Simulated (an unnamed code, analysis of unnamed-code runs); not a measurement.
## SiO2 (P3_121): H_O, q = 0

One charge state (0) of a hydrogen on a lattice site in SiO2 (P3_121), run in a cell of 72 host atoms with 1 O taken out and 1 H put in.

Main program and level: unnamed code; plane-wave PAW DFT, r2SCAN; relaxation and single points of a defect supercell.

### Step 1. Starting point

The cell holds 72 atoms: 24 Si, 47 O and 1 H. Its edges and angles: a = 9.839 Å, b = 9.839 Å, c = 10.832 Å, α = 90.0°, β = 90.0°, γ = 120.0°. It derives from SiO2 (space group P3_121). Nearest the centre at fractional (0.293, 0.428, 0.559): H18 at 0.00 Å, Si12 at 1.61 Å, Si28 at 1.62 Å, O31 at 2.62 Å, O13 at 2.62 Å, O6 at 2.62 Å, O32 at 2.64 Å, O7 at 2.65 Å.

Structure file:

```xyz
72
Lattice="9.8393 0.0000 0.0000 -4.9197 8.5211 0.0000 0.0000 0.0000 10.8322" Properties=species:S:1:pos:R:3 pbc="T T T"
Si    2.3069    0.0000    1.8054
Si   -1.1534    1.9978    3.6107
Si    1.3064    2.2628    0.0000
O     1.3703    1.1466    1.1673
O     3.2415    0.6135    2.9726
O     2.7676    2.5005    4.7780
O     0.3078    1.7601    4.2488
O    -1.0895    3.1140    2.4434
O     0.7817    3.6471    0.6381
Si    2.3069    0.0000    7.2214
Si   -1.1534    1.9978    9.0268
Si    1.3064    2.2628    5.4161
O     1.3703    1.1466    6.5834
O     3.2415    0.6135    8.3887
O     2.7676    2.5005   10.1941
O     0.3078    1.7601    9.6649
O    -1.0895    3.1140    7.8595
H     0.7817    3.6471    6.0542
Si   -0.1530    4.2605    1.8054
Si   -3.6133    6.2583    3.6107
Si   -1.1534    6.5233    0.0000
O    -1.0895    5.4071    1.1673
O     0.7817    4.8740    2.9726
O     0.3078    6.7610    4.7780
O    -2.1520    6.0206    4.2488
O    -3.5493    7.3745    2.4434
O    -1.6782    7.9076    0.6381
Si   -0.1530    4.2605    7.2214
Si   -3.6133    6.2583    9.0268
Si   -1.1534    6.5233    5.4161
O    -1.0895    5.4071    6.5834
O     0.7817    4.8740    8.3887
O     0.3078    6.7610   10.1941
O    -2.1520    6.0206    9.6649
O    -3.5493    7.3745    7.8595
O    -1.6782    7.9076    6.0542
Si    7.2265    0.0000    1.8054
Si    3.7662    1.9978    3.6107
Si    6.2261    2.2628    0.0000
O     6.2900    1.1466    1.1673
O     8.1612    0.6135    2.9726
O     7.6873    2.5005    4.7780
O     5.2275    1.7601    4.2488
O     3.8302    3.1140    2.4434
O     5.7013    3.6471    0.6381
Si    7.2265    0.0000    7.2214
Si    3.7662    1.9978    9.0268
Si    6.2261    2.2628    5.4161
O     6.2900    1.1466    6.5834
O     8.1612    0.6135    8.3887
O     7.6873    2.5005   10.1941
O     5.2275    1.7601    9.6649
O     3.8302    3.1140    7.8595
O     5.7013    3.6471    6.0542
Si    4.7667    4.2605    1.8054
Si    1.3064    6.2583    3.6107
Si    3.7662    6.5233    0.0000
O     3.8302    5.4071    1.1673
O     5.7013    4.8740    2.9726
O     5.2275    6.7610    4.7780
O     2.7676    6.0206    4.2488
O     1.3703    7.3745    2.4434
O     3.2415    7.9076    0.6381
Si    4.7667    4.2605    7.2214
Si    1.3064    6.2583    9.0268
Si    3.7662    6.5233    5.4161
O     3.8302    5.4071    6.5834
O     5.7013    4.8740    8.3887
O     5.2275    6.7610   10.1941
O     2.7676    6.0206    9.6649
O     1.3703    7.3745    7.8595
O     3.2415    7.9076    6.0542
```

Screening for the image-charge correction: ε∞ = (2.48, 2.48, 2.52), ε0 = (4.62, 4.62, 4.84), from a response run on this crystal (DFPT, PBEsol) at that run's own cell.

The cell's shortest repeat is 9.8 Å.

Spin is on, and the cell's moment is fixed at 1 μB.

### Step 2. Relaxation, r2SCAN

Each atom starts 0.05 Å or so off its site in a random direction. Forces are taken at the zone centre alone. The electron count is odd, so at least one spin is unpaired; this run locks the moment at 1 μB.

q0_M1.relax_smeared/input.yaml

```yaml
crystal:
  lattice:
    - [4.91965392, 0.0, 0.0]
    - [-2.45982696, 4.26054527, 0.0]
    - [0.0, 0.0, 5.41608024]
  atoms:
    - { symbol: Si, position: [0.46890529, 0.0, 0.33333333] }
    - { symbol: Si, position: [0.0, 0.46890529, 0.66666667] }
    - { symbol: Si, position: [0.53109471, 0.53109471, 0.0] }
    - { symbol: O, position: [0.41310457, 0.26911932, 0.21551993] }
    - { symbol: O, position: [0.73088068, 0.14398524, 0.54885326] }
    - { symbol: O, position: [0.85601476, 0.58689543, 0.8821866] }
    - { symbol: O, position: [0.26911932, 0.41310457, 0.78448007] }
    - { symbol: O, position: [0.14398524, 0.73088068, 0.45114674] }
    - { symbol: O, position: [0.58689543, 0.85601476, 0.1178134] }
  supercell: [2, 2, 2]
  defects: [{ substitution: { at: 17, symbol: H } }]
basis:
  ecutwfc: 500
  xc_grid: 2
hamiltonian:
  xc: r2scan
kpoints:
  mp_grid: { grid: [1, 1, 1] }
magnetization:
  spin_polarized: true
  initial_magnetization: 1
  spin_locking: { lock_magnetization: hard }
scf:
  occupations: { method: fermi_dirac, width: 0.01 }
  max_iter: 100
output:
  forces: true
  charged_corrections: { epsilon: [2.48, 2.48, 2.52], static_epsilon: [4.62, 4.62, 4.84] }
relax:
  f_tol: 0.01
  max_steps: 80
  random_displacement: { amplitude: 0.05, seed: 8350 }
checkpoint:
  write: "../q0_M1.relax_smeared.run"
  compress: false
  write_wavefunctions: true
  write_every: 100000
```

Run with:

```console
> dft run input.yaml --threads 4 --pin off --max-ram 14131MiB --backend cpu --events-out ev --progress --plain --runs-dir out
```

Numbers of over 12 decimals in the logs are rounded to 6 here.

What it wrote:

```text
[... repeated set-up lines and file paths are left out, and long positions are rounded to six places ...]
Warning: This run holds its total moment fixed (magnetization.spin_locking.lock_magnetization: hard) and mixes its density by anderson or broyden (scf.mixing.algorithm, typed or taken by auto). [...]
Engine: dft, aarch64-unknown-linux-gnu
Pseudopotentials: kind: paw
Pseudopotential: Si, paw, valence charge 4, recommended cutoff 500 eV (meta_gga), Si.paw
Pseudopotential: O, paw, valence charge 6, recommended cutoff 500 eV (meta_gga), O.paw
Pseudopotential: H, paw, valence charge 1, recommended cutoff 500 eV (meta_gga), H.paw
Functional definition: r2SCAN
  parameter k0 = 0.174
  parameter k1 = 0.065
  parameter a1 = 4.9479
  exchange = r2scan_x(k0 = k0, k1 = k1, a1 = a1)
  correlation = r2scan_c
Crystal: 72 atoms, lattice volume = 908.186 Å³
Basis set: ecut = 500 eV, 23025 PW (Γ), exchange–correlation on 144×144×160 points (8 copies of the dense FFT grid, shifted against one another)
Bands: 262, of which v1, the nominal top of the filled ones, is band 190 counted from 1 (189 counted from 0)
Symmetry: 1 space group operations
k-points: 1
Non-local potential: Si, projectors of the file, l = 0: 2, l = 1: 2, l = 2: 2
Non-local potential: O, projectors of the file, l = 0: 2, l = 1: 2, l = 2: 1
Non-local potential: H, projectors of the file, l = 0: 2, l = 1: 1
PAW form: soft (Blöchl's): semilocal exchange-correlation on the pseudo side does not see the compensation charge
PAW frozen core: Si, regenerated for the run's functional (the file was generated under x = pbe(κ = 0.804, μ = 0.219515), c = pbe(β = 0.066725))
PAW frozen core: O, regenerated for the run's functional (the file was generated under x = pbe(κ = 0.804, μ = 0.219515), c = pbe(β = 0.066725))
PAW one-centre angular grid: Si, 302 points (default); XC on 160 Gauss nodes
PAW one-centre angular grid: O, 302 points (default); XC on 160 Gauss nodes
PAW one-centre angular grid: H, 302 points (default); XC on 160 Gauss nodes
Initial density: superposition of atomic densities (chi_scale 0.1, normalization cell, long waves kept (reshape's long-wave potential 0.26 eV rms))
Starting moments: Σ|m| = 1 μB on 72 of 72 sites
Initial wavefunctions: pseudopotential atomic-orbital guess
Functional: x = r2scan, c = r2scan; τ floored in thin density (d = 2e-4 eV/Å³)
SCF iter   1: F=—  HF=-42191.193411 eV  |F-HF|=—  |Δ(HF+E_count)|=         —  Δρ=6.43e-2 (↑6.35e-2 ↓6.43e-2)  dr2=1.37e2  dr2_τ=4.59e0  dr2_m=1.63e-1  M=1.000 μB ∫|m|=1.047 μB  β_m=1.20  ethr=3.10e-3  ⟨swp⟩=7.0  Hψ=2346  notcnv=0  defer=42
preconditioner: auto → Resta (q_TF=auto, 2.358 Å⁻¹)  ε∞=2.9  [insulator: Δε(μ)=2.097 eV  Ē_g=15.079 eV  σ=0.010 eV  W_gap=1.00  n_scr=212 (ndim 8)  ℏωp=20.8 eV  f_vac=0.003  D(μ)=0.00/eV (n_scr^D=0)  ε∞_Penn≈2.9]
spin=Collinear: Resta preconditioning applied to the charge; magnetization (m = ρ↑ − ρ↓) channel mixes plain (no charge-response kernel on spin).
SCF iter   2: F=—  HF=-42163.657495 eV  |F-HF|=—  |Δ(HF+E_count)|=    2.75e1  Δρ=3.21e-2 (↑3.21e-2 ↓3.21e-2)  dr2=3.54e1  dr2_τ=4.76e-1  dr2_m=3.95e-3  M=1.000 μB ∫|m|=1.122 μB  β_m=1.20  ethr=3.10e-3  ⟨swp⟩=3.0  Hψ=1006  notcnv=0  defer=133  κ⁻¹=1.0e0(r=1)
SCF iter   3: F=—  HF=-42160.674275 eV  |F-HF|=—  |Δ(HF+E_count)|=    2.98e0  Δρ=1.66e-2 (↑1.66e-2 ↓1.66e-2)  dr2=5.28e0  dr2_τ=9.34e-2  dr2_m=2.50e-3  M=1.000 μB ∫|m|=1.131 μB  β_m=1.20  ethr=3.10e-3  ⟨swp⟩=3.0  Hψ=1067  notcnv=0  defer=133  κ⁻¹=5.8e-2(r=2)
SCF iter   4: F=—  HF=-42161.254145 eV  |F-HF|=—  |Δ(HF+E_count)|=   5.80e-1  Δρ=1.03e-2 (↑1.02e-2 ↓1.03e-2)  dr2=1.71e0  dr2_τ=4.18e-2  dr2_m=9.00e-4  M=1.000 μB ∫|m|=1.134 μB  β_m=1.20  ethr=1.39e-3  ⟨swp⟩=2.5  Hψ=501  notcnv=0  defer=133  κ⁻¹=7.8e-3(r=3)
SCF iter   5: F=—  HF=-42161.537228 eV  |F-HF|=—  |Δ(HF+E_count)|=   2.83e-1  Δρ=1.35e-3 (↑1.35e-3 ↓1.34e-3)  dr2=4.69e-2  dr2_τ=1.07e-3  dr2_m=9.26e-4  M=1.000 μB ∫|m|=1.114 μB  β_m=1.20  ethr=4.51e-4  ⟨swp⟩=3.5  Hψ=911  notcnv=0  defer=133  κ⁻¹=2.2e-4(r=4)
SCF iter   6: F=—  HF=-42161.553040 eV  |F-HF|=—  |Δ(HF+E_count)|=   1.58e-2  Δρ=9.46e-4 (↑9.41e-4 ↓9.46e-4)  dr2=2.15e-2  dr2_τ=5.09e-4  dr2_m=1.39e-4  M=1.000 μB ∫|m|=1.103 μB  β_m=1.20  ethr=1.24e-5  ⟨swp⟩=2.5  Hψ=406  notcnv=0  defer=133  κ⁻¹=1.0e-4(r=5)
SCF iter   7: F=—  HF=-42161.566013 eV  |F-HF|=—  |Δ(HF+E_count)|=   1.30e-2  Δρ=2.66e-4 (↑2.54e-4 ↓2.66e-4)  dr2=1.50e-3  dr2_τ=4.25e-5  dr2_m=2.99e-5  M=1.000 μB ∫|m|=1.101 μB  β_m=1.20  ethr=5.67e-6  ⟨swp⟩=3.0  Hψ=695  notcnv=0  defer=133  κ⁻¹=1.2e-5(r=6)
SCF iter   8: F=—  HF=-42161.568127 eV  |F-HF|=—  |Δ(HF+E_count)|=   2.11e-3  Δρ=1.48e-4 (↑1.48e-4 ↓1.44e-4)  dr2=5.18e-4  dr2_τ=9.25e-6  dr2_m=1.41e-6  M=1.000 μB ∫|m|=1.100 μB  β_m=1.20  ethr=3.96e-7  ⟨swp⟩=2.0  Hψ=702  notcnv=0  defer=133  κ⁻¹=3.5e-6(r=7)
SCF iter   9: F=—  HF=-42161.568481 eV  |F-HF|=—  |Δ(HF+E_count)|=   3.55e-4  Δρ=6.30e-5 (↑6.30e-5 ↓6.24e-5)  dr2=8.84e-5  dr2_τ=1.99e-6  dr2_m=1.01e-6  M=1.000 μB ∫|m|=1.100 μB  β_m=1.20  ethr=1.37e-7  ⟨swp⟩=2.0  Hψ=655  notcnv=0  defer=133  κ⁻¹=7.1e-7(r=8)
SCF iter  10: F=—  HF=-42161.568567 eV  |F-HF|=—  |Δ(HF+E_count)|=   8.53e-5  Δρ=2.38e-5 (↑2.31e-5 ↓2.38e-5)  dr2=1.21e-5  dr2_τ=3.35e-7  dr2_m=7.66e-8  M=1.000 μB ∫|m|=1.100 μB  β_m=1.20  ethr=2.33e-8  ⟨swp⟩=2.0  Hψ=738  notcnv=0  defer=133  κ⁻¹=4.4e-7(r=8)
SCF iter  11: F=—  HF=-42161.568579 eV  |F-HF|=—  |Δ(HF+E_count)|=   1.22e-5  Δρ=1.17e-5 (↑1.14e-5 ↓1.17e-5)  dr2=2.91e-6  dr2_τ=7.96e-8  dr2_m=1.91e-8  M=1.000 μB ∫|m|=1.100 μB  β_m=1.20  ethr=6.60e-10  ⟨swp⟩=4.0  Hψ=1570  notcnv=0  κ⁻¹=4.0e-7(r=8)
SCF iter  12: F=-42161.568582 eV  HF=-42161.568582 eV  |F-HF|=6.54e-7  |Δ(HF+E_count)|=   2.92e-6  Δρ=5.30e-6 (↑5.30e-6 ↓5.19e-6)  dr2=6.60e-7  dr2_τ=1.40e-8  dr2_m=1.14e-8  M=1.000 μB ∫|m|=1.100 μB  ethr=6.60e-10  ⟨swp⟩=3.5  Hψ=1192  notcnv=0
SCF 1 converged in 12 iterations: F = -42161.568582 eV  dr2 = 6.60e-7
  greatest PAW one-centre occupation: 0.878 electrons in one spin orbital (limit 2), on the O atom at site 30 (counted from 0), in its partial waves of l = 0
relax step   1: F+E_penalty+E_count = -42161.56858240 eV  Δ(F+E_penalty+E_count) = +0.000e0 eV  max|allowed force component| = 4.722e0 eV/Å  Δτ_max = 0.0000 Å  (12 SCF iters, dr2 threshold 2.50e-6 eV, accepted)
[... the SCF cycles and remarks between the steps are left out from here to the last step ...]
relax step   2: F+E_penalty+E_count = -42163.71631692 eV  Δ(F+E_penalty+E_count) = -2.148e0 eV  max|allowed force component| = 2.955e0 eV/Å  Δτ_max = 0.1187 Å  (7 SCF iters, dr2 threshold 1.00e-4 eV, accepted)
[...]
relax step  12: F+E_penalty+E_count = -42165.07069441 eV  Δ(F+E_penalty+E_count) = +2.416e-2 eV  max|allowed force component| = 7.671e-1 eV/Å  Δτ_max = 0.1763 Å  (7 SCF iters, dr2 threshold 4.63e-5 eV, rejected (line search))
relax step  13: F+E_penalty+E_count = -42165.11657847 eV  Δ(F+E_penalty+E_count) = -2.172e-2 eV  max|allowed force component| = 5.315e-2 eV/Å  Δτ_max = 0.0881 Å  (10 SCF iters, accepted)
relax step  14: F+E_penalty+E_count = -42165.11553242 eV  Δ(F+E_penalty+E_count) = +1.046e-3 eV  max|allowed force component| = 6.775e-2 eV/Å  Δτ_max = 0.0798 Å  (9 SCF iters, dr2 threshold 1.77e-7 eV, rejected (line search))
relax step  15: F+E_penalty+E_count = -42165.11910040 eV  Δ(F+E_penalty+E_count) = -2.522e-3 eV  max|allowed force component| = 6.442e-2 eV/Å  Δτ_max = 0.0301 Å  (9 SCF iters, accepted)
relax step  16: F+E_penalty+E_count = -42165.11920814 eV  Δ(F+E_penalty+E_count) = -1.077e-4 eV  max|allowed force component| = 7.243e-2 eV/Å  Δτ_max = 0.0089 Å  (7 SCF iters, dr2 threshold 2.59e-7 eV, accepted)
relax step  17: F+E_penalty+E_count = -42165.11946642 eV  Δ(F+E_penalty+E_count) = -2.583e-4 eV  max|allowed force component| = 4.255e-3 eV/Å  Δτ_max = 0.0044 Å  (4 SCF iters, dr2 threshold 5.25e-6 eV, accepted)
iter 1 solved again at ethr=5.98e-10 eV; its pass at ethr=3.10e-3 eV (dr2=2.27e-6 eV) is discarded
SCF iter   1: F=—  HF=-42165.119466 eV  |F-HF|=—  |Δ(HF+E_count)|=         —  Δρ=1.08e-5 (↑1.04e-5 ↓1.08e-5)  dr2=2.27e-6  dr2_τ=3.39e-8  dr2_m=1.41e-8  M=1.000 μB ∫|m|=1.090 μB  β_m=1.20  ethr=5.98e-10  ⟨swp⟩=1.0  Hψ=1460  notcnv=0  defer=128
SCF iter   2: F=—  HF=-42165.119466 eV  |F-HF|=—  |Δ(HF+E_count)|=   2.75e-7  Δρ=7.58e-6 (↑7.54e-6 ↓7.58e-6)  dr2=1.24e-6  dr2_τ=1.77e-8  dr2_m=4.42e-10  M=1.000 μB ∫|m|=1.090 μB  β_m=1.20  ethr=5.98e-10  ⟨swp⟩=2.0  Hψ=493  notcnv=0  defer=128  κ⁻¹=1.0e0(r=1)
SCF iter   3: F=—  HF=-42165.119467 eV  |F-HF|=—  |Δ(HF+E_count)|=   3.67e-7  Δρ=1.63e-6 (↑1.60e-6 ↓1.63e-6)  dr2=9.93e-8  dr2_τ=1.17e-9  dr2_m=2.15e-9  M=1.000 μB ∫|m|=1.090 μB  β_m=1.20  ethr=2.64e-11  ⟨swp⟩=2.5  Hψ=1598  notcnv=0  κ⁻¹=2.3e-2(r=2)
SCF iter   4: F=-42165.119467 eV  HF=-42165.119467 eV  |F-HF|=8.84e-9  |Δ(HF+E_count)|=   4.61e-8  Δρ=9.59e-7 (↑9.59e-7 ↓9.55e-7)  dr2=3.72e-8  dr2_τ=2.80e-10  dr2_m=2.30e-10  M=1.000 μB ∫|m|=1.090 μB  ethr=2.62e-11  ⟨swp⟩=3.5  Hψ=1200  notcnv=0
SCF 18 converged in 4 iterations: F = -42165.119467 eV  dr2 = 3.72e-8
relax step  18: F+E_penalty+E_count = -42165.11946675 eV  Δ(F+E_penalty+E_count) = -3.241e-7 eV  max|allowed force component| = 4.213e-3 eV/Å  Δτ_max = 0.0000 Å  (4 SCF iters, accepted)
NSCF: frozen V_eff on 1 k-points
the band table was solved once a step of the walk had ended and its energy, with any forces and stress, was formed, with the checks that follow a solve (2435 applications of the Hamiltonian). They found nothing against the state; [...]
iter 1 solved again at ethr=9.83e-12 eV; its pass at ethr=3.10e-3 eV (dr2=3.73e-8 eV) is discarded
SCF iter   1: F=—  HF=-42165.119467 eV  |F-HF|=—  |Δ(HF+E_count)|=         —  Δρ=9.59e-7 (↑9.59e-7 ↓9.55e-7)  dr2=3.72e-8  dr2_τ=2.80e-10  dr2_m=2.30e-10  M=1.000 μB ∫|m|=1.090 μB  β_m=1.20  ethr=9.83e-12  ⟨swp⟩=1.0  Hψ=1460  notcnv=0
SCF iter   2: F=-42165.119467 eV  HF=-42165.119467 eV  |F-HF|=7.41e-9  |Δ(HF+E_count)|=   5.66e-9  Δρ=6.90e-7 (↑6.90e-7 ↓6.89e-7)  dr2=2.14e-8  dr2_τ=1.48e-10  dr2_m=6.89e-12  M=1.000 μB ∫|m|=1.090 μB  ethr=9.81e-12  ⟨swp⟩=2.5  Hψ=912  notcnv=0
SCF 19 converged in 2 iterations: F = -42165.119467 eV  dr2 = 2.14e-8
NSCF: frozen V_eff on 1 k-points
the band table was solved once a step of the walk had ended and its energy, with any forces and stress, was formed, with the checks that follow a solve (1767 applications of the Hamiltonian). They found nothing against the state; [...]
SCF converged after 2 iterations
Stability not checked: this state was not tested for a lower state beside it, because the mixer in use, unlike msr1, does not test its closes by its own steps (another_mixer; see scf.mixing.algorithm and scf.lower_state_search)
Magnetization: 1.0000 μB (190.0000 up, 189.0000 down)
Absolute magnetization: 1.0951 μB (∫|ρ↑−ρ↓|, with the PAW one-centre terms)
Spin contamination: 0.0047 ħ² per cell (⟨S²⟩ above its minimum at these occupations)
Per-site moments (μB) at R_I (Å): [(4.1629491912740424e-5, 0.663561), (0.000126824, 0.664674), (4.654593286825471e-6, 0.665584), [... 69 left out ...]
Free energy (F): -42165.119467 eV
Harris-Foulkes:  -42165.119467 eV  (|F-HF|=7.41e-9)
Internal energy: -42165.119467 eV  (E = F + TS)
E sigma→0 (E₀):  -42165.119467 eV
Fermi energy:    6.839965 (↑ 7.200303, ↓ 4.965378) eV
--- Per-component energies (eV) ---
  E_band       = -1912.751165
  E_kinetic    = 9555.129186
  E_local      = -23523.192949  (includes V_loc(G=0)·N_el)
  E_nonlocal   = 2787.490462
  E_hartree    = 8503.960376
  E_xc         = -4738.608206
  E_vxc        = -6263.264519  (∫ρ·V_xc dr)
  E_paw        = -20043.291656  (= ΣΔE_a)
  E_vpaw       = -1869.437342  (= ΣTr[D̂ρ^β])
  E_aug_tail   = 0.049131  (compensation charges beyond the density's cutoff)
  E_vtau       = 392.552811  (kinetic-family band-sum trace: ∫τ·v_τ [+ j·A + Jᵃ·Aᵃ] dr)
  E_ewald      = -14703.320196
  E_core_change = -3.335615  (= ΣΔE_core)
  E_smearing   = -0.000000  (= −TS)
  E_closure    = 0.000000  (closes the sum)
  Σ components = -42165.119467   (vs F -42165.119467, Δ=0.00e0)
--- Forces (eV/Å), atoms counted from 1 ---
  atom   1  Si    -0.00135755    -0.00012756    -0.00115795
  atom   2  Si     0.00106023    -0.00115140    -0.00005820
  [... 3 atoms left out ...]
  atom   6  O      0.00150341    -0.00092454    -0.00126505
  atom   7  O     -0.00039637     0.00127049     0.00141032
  [... 4 atoms left out ...]
  atom  12  Si     0.00052330     0.00314397    -0.00041707
  atom  13  O     -0.00184380     0.00135152    -0.00030604
  [... 3 atoms left out ...]
  atom  17  O      0.00113781    -0.00122789    -0.00023689
  atom  18  H     -0.00132023    -0.00246331    -0.00380326
  [... 4 atoms left out ...]
  atom  23  O     -0.00109036    -0.00080125     0.00194844
  [... 4 atoms left out ...]
  atom  28  Si    -0.00166807    -0.00197530     0.00417607
  [... 2 atoms left out ...]
  atom  31  O      0.00087143     0.00216890    -0.00181374
  atom  32  O      0.00070205     0.00154826    -0.00050471
  [... 40 atoms left out ...]
  max |Σ_I F_I| component: 2.85e-3 eV/Å
--- Band table (eV) ---
  k-point 0 ↑: bands = ["-18.3700", "-17.9370", "-17.9176", "-17.9096", [... 254 left out ...] "14.7711", "14.8142", "14.8572", "14.8687"]
  k-point 0 ↓: bands = ["-18.3656", "-17.9348", "-17.9161", "-17.9021", [... 254 left out ...] "14.7820", "14.8394", "14.8845", "14.8942"]
--- Relaxed structure (18 steps of the walk, 16 accepted, 0 SCFs on fresh bases) ---
  F+E_penalty+E_count = -42165.11946675 eV   max|allowed force component| = 4.213e-3 eV/Å
  atoms:
    - { symbol: Si, position: [0.236997, 0.001913, 0.163658] }
    - { symbol: Si, position: [0.004145, 0.229192, 0.331110] }
    [... 3 atoms left out ...]
    - { symbol: O, position: [0.432762, 0.265889, 0.441761] }
    - { symbol: O, position: [0.138839, 0.194757, 0.381366] }
    [... 4 atoms left out ...]
    - { symbol: Si, position: [0.274625, 0.262705, 0.489029] }
    - { symbol: O, position: [0.206637, 0.143034, 0.607660] }
    [... 3 atoms left out ...]
    - { symbol: O, position: [0.062657, 0.374451, 0.734662] }
    - { symbol: H, position: [0.274910, 0.447700, 0.574100] }
    [... 4 atoms left out ...]
    - { symbol: O, position: [0.359763, 0.572612, 0.276582] }
    [... 4 atoms left out ...]
    - { symbol: Si, position: [0.222934, 0.514008, 0.676423] }
    [... 2 atoms left out ...]
    - { symbol: O, position: [0.195200, 0.649923, 0.618324] }
    - { symbol: O, position: [0.358246, 0.579227, 0.781278] }
    [... 40 atoms left out ...]
```

Wall time 6.4 min (4 threads of Arm Neoverse V1, shared host); peak memory 2.2 GiB; 25 min of CPU time.

Step by step:

```tsv
step	energy less that of the first step (eV)	largest force component (eV/Å)
1	0.0000	4.7217
2	-2.1477	2.9552
3	-3.3408	0.6956
4	-3.4608	0.1744
5	-3.4707	0.0381
6	-3.4722	0.0252
7	-3.4725	0.0266
8	-3.4728	0.0372
9	-3.4851	0.4909
10	-3.4998	0.3483
11	-3.5263	0.3033
12	-3.5021	0.7671
13	-3.5480	0.0532
14	-3.5470	0.0678
15	-3.5505	0.0644
16	-3.5506	0.0724
17	-3.5509	0.0043
18	-3.5509	0.0042
```

Relaxation steps 12, 14 were tried and not accepted.

The atoms that moved most (Å, from the sites as typed, ahead of the random displacement, the mean shift of all atoms taken out):

```tsv
atom	dx	dy	dz	length
H18	-0.278	0.168	0.166	0.364
O6	0.184	-0.235	0.008	0.299
O31	-0.186	0.131	0.116	0.255
Si28	-0.181	0.119	0.107	0.241
O43	0.183	-0.032	-0.102	0.212
O5	0.152	-0.057	-0.116	0.199
O7	0.102	-0.101	-0.117	0.185
Si38	0.152	-0.087	-0.058	0.185
```

The largest force component ends at 0.0042 eV/Å, within the tolerance of 0.01 eV/Å. The energy fell by 3.55 eV, counted from the randomly displaced start.

Neighbours of H18 at the end:

```tsv
atom	distance (Å)
Si28	1.500
Si12	2.039
O32	2.514
O31	2.523
O17	2.530
O13	2.749
O7	3.002
O42	3.182
O24	3.208
O6	3.232
```

[end of part 1 of 2]

[Logs are printed without paths, hosts, clocks, repeated set-up lines and the standing remarks that a program may print on its own settings, such as how far it seeks lower states.]

[Hosts, paths, dates, database ids (printed as entryN), source tags and the programs' standing remarks are cut or masked in the printed files.]

[A defect's name tells the site on which it was built; relaxed atoms can leave that site.]

[For some hosts the program warned that the k-mesh of the response run may be too coarse for force constants and the static dielectric constant; such warnings are not shown here.]
